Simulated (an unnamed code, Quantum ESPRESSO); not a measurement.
# KF (Pm-3m): phonons by linear response, part 2 of 4

How does KF (Pm-3m) vibrate, and is this structure a minimum?

Quantum ESPRESSO 7.5; DFT LDA, scalar-relativistic, plane waves, JTH PAW pseudopotentials.

So far. Step 2 (A probe with smearing): A gap of 5.9 eV opens on this mesh, so the crystal is taken as an insulator; the start stands at -5.8 GPa. Step 4 (Self-consistent run for the response): The cell stands at 0.18 GPa, close enough for phonons. The relaxed cell has a = 3.081 Å (conventional setting).

### Step 5. Linear response on the mesh

Linear response treats each wavevector in the unit cell, with no supercell; the 4×4×4 mesh fixes the range of the force constants to be had.

File ph.in:

```
phonons
&inputph
   prefix = 'x'
   outdir = './tmp'
   fildyn = 'x.dyn'
   tr2_ph = 1.0d-18
   epsil = .true.
   ldisp = .true.
   nq1 = 4
   nq2 = 4
   nq3 = 4
/
```

The run is started by

```sh
$ OMP_NUM_THREADS=1 mpirun -n 2 ph.x -nk 2 -in ph.in > ph.out
```

Numbers of over 12 decimals in the logs are rounded to 6 here.

The log of the run:

```text
[banners, grids, parts of the stress and lines that vanish by symmetry left out]
[banner, memory and clock lines left out]
Program PHONON v.7.5

[...]
Exchange-correlation= PW
                           (   1   4   0   0   0   0   0)
[...]
(  10 q-points):
[...]
kinetic-energy cut-off    =      50.0000  Ry
     charge density cut-off    =     250.0000  Ry
     convergence threshold     =      1.0E-18
[...]
Exchange-correlation= PW
                           (   1   4   0   0   0   0   0)
[...]
q = (   0.0000000   0.0000000   0.0000000 )
     49 Sym.Ops. (with q -> -q+G )
     G cutoff =  214.7162  (  13205 G-vectors)     FFT grid: ( 30, 30, 30)
     G cutoff =  171.7730  (   9435 G-vectors)  smooth grid: ( 27, 27, 27)
     number of k points=    35
[...]
Mode symmetry, O_h (m-3m)  point group:
[...]
Dielectric constant
[...]
End of electric fields calculation
          Dielectric constant in cartesian axis
          (       2.309447499      -0.000000000       0.000000000 )
          (       0.000000000       2.309447499      -0.000000000 )
          (       0.000000000       0.000000000       2.309447499 )
          Effective charges (d Force / dE) in cartesian axis without acoustic sum rule applied (asr)
           atom    1  K     Mean Z*:        1.19145
      Ex  (        1.19145        0.00000       -0.00000 )
      Ey  (        0.00000        1.19145       -0.00000 )
      Ez  (       -0.00000        0.00000        1.19145 )
           atom    2  F     Mean Z*:       -1.19259
      Ex  (       -1.19259        0.00000        0.00000 )
      Ey  (        0.00000       -1.19259       -0.00000 )
      Ez  (        0.00000        0.00000       -1.19259 )
          Effective charges Sum: Mean:       -0.00114
[...]
Effective charges (d Force / dE) in cartesian axis with asr applied:
           atom    1  K     Mean Z*:        1.19202
[...]
atom    2  F     Mean Z*:       -1.19202
[...]
Representation #   1 modes #   1   2   3
[...]
End of self-consistent calculation
     Convergence has been achieved
     Representation #   2 modes #   4   5   6
[...]
End of self-consistent calculation
     Convergence has been achieved
[...]
Dielectric constant in cartesian axis
          (       2.309447499      -0.000000000       0.000000000 )
          (       0.000000000       2.309447499      -0.000000000 )
          (       0.000000000       0.000000000       2.309447499 )
          Effective charges (d Force / dE) in cartesian axis without acoustic sum rule applied (asr)
           atom    1  K     Mean Z*:        1.19145
      Ex  (        1.19145        0.00000       -0.00000 )
      Ey  (        0.00000        1.19145       -0.00000 )
      Ez  (       -0.00000        0.00000        1.19145 )
           atom    2  F     Mean Z*:       -1.19259
      Ex  (       -1.19259        0.00000        0.00000 )
      Ey  (        0.00000       -1.19259       -0.00000 )
      Ez  (        0.00000        0.00000       -1.19259 )
          Effective charges Sum: Mean:       -0.00114
[...]
Effective charges (d Force / dE) in cartesian axis with asr applied:
           atom    1  K     Mean Z*:        1.19202
[...]
atom    2  F     Mean Z*:       -1.19202
[...]
Effective charges (d P / du) in cartesian axis
[...]
q = (    0.000000000   0.000000000   0.000000000 )
[...]
freq (    1) =       0.109946 [THz] =       3.667398 [cm-1]
     freq (    2) =       0.109946 [THz] =       3.667398 [cm-1]
     freq (    3) =       0.109946 [THz] =       3.667398 [cm-1]
     freq (    4) =       5.617131 [THz] =     187.367306 [cm-1]
     freq (    5) =       5.617131 [THz] =     187.367306 [cm-1]
     freq (    6) =       5.617131 [THz] =     187.367306 [cm-1]
[...]
Mode symmetry, O_h (m-3m)  point group:
     freq (   1-   3) =          3.7  [cm-1]   --> T_1u G_15  G_4- I
     freq (   4-   6) =        187.4  [cm-1]   --> T_1u G_15  G_4- I
[...]
Mode symmetry, C_4v (4mm)  point group:
[...]
Representation #   1 mode #   1
[...]
End of self-consistent calculation
     Convergence has been achieved
     Representation #   2 mode #   2
[...]
End of self-consistent calculation
     Convergence has been achieved
     Representation #   3 modes #   3   4
[...]
Convergence has been achieved
     Representation #   4 modes #   5   6
[...]
Convergence has been achieved
[...]
q = (    0.000000000   0.000000000   0.250000000 )
[...]
freq (    1) =       1.781339 [THz] =      59.419061 [cm-1]
     freq (    2) =       1.781339 [THz] =      59.419061 [cm-1]
     freq (    3) =       4.601772 [THz] =     153.498582 [cm-1]
     freq (    4) =       5.281413 [THz] =     176.168979 [cm-1]
     freq (    5) =       5.281413 [THz] =     176.168979 [cm-1]
     freq (    6) =       9.829317 [THz] =     327.870708 [cm-1]
[...]
Mode symmetry, C_4v (4mm)  point group:
     freq (   1-   2) =         59.4  [cm-1]   --> E    G_5 D_5
     freq (   3-   3) =        153.5  [cm-1]   --> A_1  G_1 D_1
     freq (   4-   5) =        176.2  [cm-1]   --> E    G_5 D_5
     freq (   6-   6) =        327.9  [cm-1]   --> A_1  G_1 D_1
[...]
Mode symmetry, D_4h(4/mmm) point group:
[...]
Representation #   1 mode #   1
[...]
Convergence has been achieved
     Representation #   2 modes #   2   3
[...]
Convergence has been achieved
     Representation #   3 mode #   4
[...]
Convergence has been achieved
     Representation #   4 modes #   5   6
[...]
Convergence has been achieved
[...]
q = (    0.000000000   0.000000000  -0.500000000 )
[...]
freq (    1) =       2.730048 [THz] =      91.064592 [cm-1]
     freq (    2) =       2.730048 [THz] =      91.064592 [cm-1]
[...]
Mode symmetry, D_4h(4/mmm) point group:
     freq (   1-   2) =         91.1  [cm-1]   --> E_u  X_5' M_5'
     freq (   3-   4) =        160.5  [cm-1]   --> E_g  X_5  M_5
     freq (   5-   5) =        238.0  [cm-1]   --> A_2u X_4' M_4'
     freq (   6-   6) =        298.4  [cm-1]   --> A_1g X_1  M_1
[...]
Mode symmetry, C_2v (mm2)  point group:
[...]
Convergence has been achieved
[...]
Convergence has been achieved
[...]
Convergence has been achieved
[...]
Convergence has been achieved
[...]
q = (    0.000000000   0.250000000   0.250000000 )
[...]
Mode symmetry, C_2v (mm2)  point group:
     freq (   1-   1) =         69.5  [cm-1]   --> B_1  D_3  S_3
     freq (   2-   2) =        132.2  [cm-1]   --> B_2  D_4  S_4
     freq (   3-   3) =        165.7  [cm-1]   --> B_1  D_3  S_3
     freq (   4-   4) =        168.5  [cm-1]   --> A_1  D_1  S_1
     freq (   5-   5) =        213.8  [cm-1]   --> B_2  D_4  S_4
     freq (   6-   6) =        284.5  [cm-1]   --> A_1  D_1  S_1
[...]
Mode symmetry, C_2v (mm2)  point group:
[...]
q = (    0.000000000   0.250000000  -0.500000000 )
[...]
Mode symmetry, C_2v (mm2)  point group:
     freq (   1-   1) =         82.4  [cm-1]   --> B_1  D_3  S_3
     freq (   2-   2) =        152.6  [cm-1]   --> A_2  D_2  S_2
     freq (   3-   3) =        154.4  [cm-1]   --> A_1  D_1  S_1
     freq (   4-   4) =        196.2  [cm-1]   --> B_2  D_4  S_4
     freq (   5-   5) =        219.9  [cm-1]   --> B_2  D_4  S_4
     freq (   6-   6) =        264.5  [cm-1]   --> A_1  D_1  S_1
[...]
Mode symmetry, D_4h(4/mmm) point group:
[...]
q = (    0.000000000  -0.500000000  -0.500000000 )
[...]
Mode symmetry, D_4h(4/mmm) point group:
     freq (   1-   1) =         72.8  [cm-1]   --> A_2u X_4' M_4'
     freq (   2-   2) =        144.2  [cm-1]   --> B_1u X_2' M_2'
     freq (   3-   4) =        184.5  [cm-1]   --> E_u  X_5' M_5'
     freq (   5-   6) =        236.9  [cm-1]   --> E_u  X_5' M_5'
[...]
Mode symmetry, C_3v (3m)   point group:
[...]
q = (    0.250000000   0.250000000   0.250000000 )
[...]
Mode symmetry, C_3v (3m)   point group:
     freq (   1-   2) =        136.3  [cm-1]   --> E    L_3
     freq (   3-   3) =        169.3  [cm-1]   --> A_1  L_1
     freq (   4-   5) =        207.3  [cm-1]   --> E    L_3
     freq (   6-   6) =        252.2  [cm-1]   --> A_1  L_1
[...]
Mode symmetry, C_2v (mm2)  point group:
[...]
Convergence has been achieved
[...]
Convergence has been achieved
[...]
q = (    0.250000000   0.250000000  -0.500000000 )
[...]
Mode symmetry, C_2v (mm2)  point group:
     freq (   1-   1) =        140.5  [cm-1]   --> B_1  D_3  S_3
     freq (   2-   2) =        150.9  [cm-1]   --> A_1  D_1  S_1
     freq (   3-   3) =        190.1  [cm-1]   --> B_2  D_4  S_4
     freq (   4-   4) =        200.5  [cm-1]   --> A_2  D_2  S_2
     freq (   5-   5) =        207.9  [cm-1]   --> B_2  D_4  S_4
     freq (   6-   6) =        247.7  [cm-1]   --> A_1  D_1  S_1
[...]
Mode symmetry, C_4v (4mm)  point group:
[...]
Representation #   1 mode #   1
[...]
Convergence has been achieved
     Representation #   2 mode #   2
[...]
Convergence has been achieved
     Representation #   3 modes #   3   4
[...]
Convergence has been achieved
     Representation #   4 modes #   5   6
[...]
Convergence has been achieved
[...]
q = (    0.250000000  -0.500000000  -0.500000000 )
[...]
freq (    5) =       7.034780 [THz] =     234.654988 [cm-1]
     freq (    6) =       7.034780 [THz] =     234.654988 [cm-1]
[...]
Mode symmetry, C_4v (4mm)  point group:
     freq (   1-   1) =        137.1  [cm-1]   --> A_1  G_1 D_1
     freq (   2-   3) =        181.2  [cm-1]   --> E    G_5 D_5
     freq (   4-   4) =        197.8  [cm-1]   --> B_2  G_4 D_2'
     freq (   5-   6) =        234.7  [cm-1]   --> E    G_5 D_5
[...]
Mode symmetry, O_h (m-3m)  point group:
[...]
Representation #   1 modes #   1   2   3
[...]
End of self-consistent calculation
     Convergence has been achieved
     Representation #   2 modes #   4   5   6
[...]
End of self-consistent calculation
     Convergence has been achieved
[...]
q = (   -0.500000000  -0.500000000  -0.500000000 )
[...]
freq (    1) =       5.295722 [THz] =     176.646272 [cm-1]
     freq (    2) =       5.295722 [THz] =     176.646272 [cm-1]
     freq (    3) =       5.295722 [THz] =     176.646272 [cm-1]
     freq (    4) =       6.997526 [THz] =     233.412340 [cm-1]
     freq (    5) =       6.997526 [THz] =     233.412340 [cm-1]
     freq (    6) =       6.997526 [THz] =     233.412340 [cm-1]
[...]
Mode symmetry, O_h (m-3m)  point group:
     freq (   1-   3) =        176.6  [cm-1]   --> T_1u G_15  G_4-
     freq (   4-   6) =        233.4  [cm-1]   --> T_2g G_25' G_5+
```

Read from the output:

```
miss of the charge sum rule                                        : 0.001140 e
largest acoustic frequency at the zone centre before the sum rule  : 3.67 cm⁻¹
highest optical zone-centre mode (no LO-TO term)                   : 187.4 cm⁻¹
lowest optical zone-centre mode                                    : 187.4 cm⁻¹
mean high-frequency dielectric constant                            : 2.309
largest Born charge in size (third of the trace)                   : 1.193 e
lowest mode on the q mesh (acoustic ones at the zone centre apart) : 59.42 cm⁻¹
```

Frequencies (cm⁻¹) at each irreducible wavevector; negative means imaginary. Frequencies by wavevector:

```tsv
q (fractions)	star	mode 1	mode 2	mode 3	mode 4	mode 5	mode 6
0 0 0	1	3.67	3.67	3.67	187.4	187.4	187.4
0 0 0.25	6	59.42	59.42	153.5	176.2	176.2	327.9
0 0 -0.5	3	91.06	91.06	160.5	160.5	238	298.4
0 0.25 0.25	12	69.53	132.2	165.7	168.5	213.8	284.5
0 0.25 -0.5	12	82.43	152.6	154.4	196.2	219.9	264.5
0 -0.5 -0.5	3	72.8	144.2	184.5	184.5	236.9	236.9
0.25 0.25 0.25	8	136.3	136.3	169.2	207.3	207.3	252.2
0.25 0.25 -0.5	12	140.5	150.9	190.1	200.5	207.9	247.7
0.25 -0.5 -0.5	6	137.1	181.2	181.2	197.8	234.7	234.7
-0.5 -0.5 -0.5	1	176.7	176.7	176.7	233.4	233.4	233.4
```

Optical modes; normalised displacements of the dynamical-matrix file. The modes at Γ (shares of kinetic energy by element, %):

```tsv
mode	frequency (cm⁻¹)	symmetry	K %	F %
1	187.4	T1u	33	67
2	187.4	T1u	33	67
3	187.4	T1u	33	67
```

Displacements in mode 3 (187.4 cm⁻¹), the largest set to 1:
```
K1  -0.17 -0.49  0.00
F2   0.34  1.00  0.00
```

Born charge (rows field, columns displacement), before the sum rule (e), principal values of the symmetric part by kind of site:

```tsv
atom	atoms with these values	low	middle	high	mean
K1	1	1.19	1.19	1.19	1.19
F2	1	-1.19	-1.19	-1.19	-1.19
```

In full for F2:

```
-1.19  0.00  0.00
 0.00 -1.19  0.00
 0.00  0.00 -1.19
```

High-frequency dielectric tensor:

```
2.31 0.00 0.00
0.00 2.31 0.00
0.00 0.00 2.31
```

The acoustic modes at Γ come out as far as 3.7 cm⁻¹ from zero, where they should vanish, a small numerical error; the Born charges miss their sum rule by 0.0011 e, which is good.

### Step 6. Fourier transform to real space

The dynamical matrices of the mesh are Fourier-transformed to force constants in real space, after the long-range dipole part is taken out.

File q2r.in:

```
&input
   fildyn = 'x.dyn'
   zasr = 'simple'
   flfrc = 'x.fc'
/
```

The run is started by

```sh
$ q2r.x < q2r.in > q2r.out
```

The log of the run:

```text
[banners, grids, parts of the stress and lines that vanish by symmetry left out]
[banner, memory and clock lines left out]
Program Q2R v.7.5

  reading grid info from file x.dyn0

  reading force constants from file x.dyn1
 macroscopic fields = T
   2.30945   0.00000   0.00000
  -0.00000   2.30945   0.00000
[...]
na=            1
[...]
na=            2
[...]
0.00000  -1.19259  -0.00000
   0.00000   0.00000  -1.19259
  alpha Ewald:   0.858865
  nqs=            1
 q=   0.00000000  0.00000000  0.00000000
  reading force constants from file x.dyn2
  alpha Ewald:   0.858865
  nqs=            6
 q=   0.00000000  0.00000000  0.25000000
[...]
reading force constants from file x.dyn9
  alpha Ewald:   0.858865
  nqs=            6
[...]
q=  -0.50000000 -0.25000000  0.50000000
  reading force constants from file x.dyn10
  alpha Ewald:   0.858865
  nqs=            1
 q=  -0.50000000 -0.50000000 -0.50000000

      q-space grid ok, #points =   64

      fft-check success (sum of imaginary terms < 10^-12)
```

### Step 7. Dispersion

From the force constants any wavevector is cheap; points of the mesh come back as solved, but for the sum rule and, in polar crystals, the LO-TO term at Γ; the rest is interpolation.

File matdyn.in:

```
&input
   asr = 'simple'
   flfrc = 'x.fc'
   flfrq = 'x.freq'
   flvec = 'x.modes'
   q_in_band_form = .true.
   q_in_cryst_coord = .true.
/
8
  0.0000000   0.0000000   0.0000000  12  ! GAMMA
  0.0000000   0.5000000   0.0000000  12  ! X
  0.5000000   0.5000000   0.0000000  12  ! M
  0.0000000   0.0000000   0.0000000  12  ! GAMMA
  0.5000000   0.5000000   0.5000000  12  ! R
  0.0000000   0.5000000   0.0000000   1  ! X
  0.5000000   0.5000000   0.5000000  12  ! R
  0.5000000   0.5000000   0.0000000   1  ! M
```

The run is started by

```sh
$ matdyn.x -in matdyn.in > matdyn.out
```

The log of the run:

```text
[banner, memory and clock lines left out]
Program MATDYN v.7.5

 mass for atomic type   1 not given; uses mass from file x.fc
 mass for atomic type   2 not given; uses mass from file x.fc
```

Numbers from this step:

```
lowest frequency on the path : 0 cm⁻¹
```

Matdyn.x, sum rule simple. Phonon branches along the path, in cm⁻¹:

```tsv
point	branch 1	branch 2	branch 3	branch 4	branch 5	branch 6
Γ	0	0	0	187	187	341
halfway	59	59	154	176	176	328
X	91	91	160	160	238	298
halfway	82	152	154	196	220	264
M	73	144	184	184	237	237
halfway	70	132	166	168	214	284
Γ	0	0	0	187	187	341
halfway	136	136	169	207	207	252
R	177	177	177	233	233	233
halfway	140	151	190	200	208	248
X	91	91	160	160	238	298
jump to R	177	177	177	233	233	233
halfway	137	181	181	198	235	235
M	73	144	184	184	237	237
```

The phonon branches as a text plot (rows in cm⁻¹):

```
    334 |****                   *****
    319 |    *                **     *
    305 |     ***            *                           *
    291 |        **                   *                **
    277 |          *                   *
    263 |           *       *                        **
    248 |            *    **            *           *
    234 |      ****   *****              *  ********   **********
    220 |          ***     **            ***     **   *    *
    206 |     *              **        **          ***      *
    192 |**        *********   ********            ***       *
    177 |  ***    *  ****** ****         **********   *   *******
    163 |     ***** *      **           * **     ***   *** *
    149 |   *      ***********         * *         **       *  **
    135 |          *                  * *           ***      *
    121 |         *          **        *              *
    106 |  *     *                   **                *      *
     92 |      ****           **                       ***
     78 |     *    **********  *    **                         **
     64 |   **               *  *
     50 | *                   * *   *
     35 |  *                   *** *
     21 |**                      * *
      7 |*                        *
         Γ      X      M          Γ            R        X|R     M
```

All branches are real along the path.

### Step 8. Sums over the zone

Sums over the zone need many more wavevectors than were solved, so the interpolation is sampled on a dense mesh.

File matdyn.in:

```
&input
   asr = 'simple'
   flfrc = 'x.fc'
   dos = .true.
   fldos = 'x.dos'
   nk1 = 15
   nk2 = 15
   nk3 = 15
   deltaE = 1.0
/
```

The run is started by

```sh
$ matdyn.x -in matdyn.in > matdyn.out
```

The log of the run:

```text
[banner, memory and clock lines left out]
Program MATDYN v.7.5

 mass for atomic type   1 not given; uses mass from file x.fc
 mass for atomic type   2 not given; uses mass from file x.fc
```

Numbers from this step:

```
share of modes beyond 3i cm⁻¹ on the dense interpolated mesh : 0
zero-point energy per atom                                   : 33.36 meV
heat capacity at 300 K                                       : 23.33 J/(mol atoms K)
vibrational entropy at 300 K                                 : 31.12 J/(mol atoms K)
```

The phonon density of states has structure finer than the step of the table below, so its rows give means over 10 cm⁻¹, whole bins alone (the curve runs from 0 to 340 cm⁻¹). Peaks (cm⁻¹: height): total 84.0: 0.0257, 166.0: 0.0573, 186.0: 0.0677, 194.0: 0.0621, 220.0: 0.0363, 234.0: 0.0487; F 166.0: 0.0328, 186.0: 0.0361, 234.0: 0.0441; K 84.0: 0.0234, 166.0: 0.0245, 182.0: 0.0357, 194.0: 0.0340, 220.0: 0.0137.

Tetrahedra. The phonon density of states by wavenumber; means over each step; values in 1/cm⁻¹/cell:

```tsv
wavenumber (cm⁻¹)	total	F	K
10	6.7e-5	2.2e-5	4.3e-5
20	3.1e-4	1.0e-4	2.1e-4
30	7.2e-4	2.3e-4	5.0e-4
40	0.00155	4.6e-4	0.00108
50	0.00297	8.5e-4	0.00213
60	0.00477	0.00123	0.00353
70	0.00810	0.00173	0.00637
80	0.0214	0.00229	0.0191
90	0.0238	0.00210	0.0217
100	0.0188	0.00184	0.0170
110	0.0164	0.00169	0.0147
120	0.0159	0.00171	0.0142
130	0.0163	0.00174	0.0145
140	0.0166	0.00206	0.0145
150	0.0252	0.00948	0.0157
160	0.0387	0.0203	0.0183
170	0.0490	0.0265	0.0224
180	0.0588	0.0284	0.0304
190	0.0584	0.0287	0.0297
200	0.0345	0.0194	0.0151
210	0.0283	0.0182	0.0101
220	0.0333	0.0214	0.0119
230	0.0319	0.0263	0.00562
240	0.0241	0.0227	0.00141
250	0.0129	0.0123	5.8e-4
260	0.0105	0.00974	7.6e-4
270	0.00941	0.00846	9.6e-4
280	0.00889	0.00775	0.00114
290	0.00855	0.00726	0.00130
300	0.00740	0.00600	0.00140
310	0.00532	0.00400	0.00132
320	0.00400	0.00287	0.00112
330	0.00269	0.00187	8.2e-4
```

Harmonic thermodynamic functions per atom, summed over the density of states scaled to three modes an atom; melting is ignored. Thermodynamic functions:

```tsv
T (K)	F_vib (meV/atom)	S (J/mol-atom/K)	C_V (J/mol-atom/K)
0	33.36	0	0
50	33.07	2.15	5.449
100	30.24	9.078	14.81
200	13.78	21.98	21.54
300	-13.99	31.12	23.33
400	-49.93	37.94	24.02
500	-92.14	43.33	24.34
600	-139.4	47.79	24.52
700	-191	51.58	24.63
800	-246.2	54.87	24.71
900	-304.6	57.78	24.76
1000	-365.8	60.4	24.79
```

At 300 K the heat capacity has reached 94 % of the Dulong-Petit value.

(Continued in part 3 of 4.)

[Host names and launcher messages were left out of these logs when they were recorded.]

[Logs are printed without paths, hosts, clocks, repeated set-up lines and the standing remarks that a program may print on its own settings, such as how far it seeks lower states.]

[Hosts, paths, dates, database ids (printed as entryN), source tags and the programs' standing remarks are cut or masked in the printed files.]
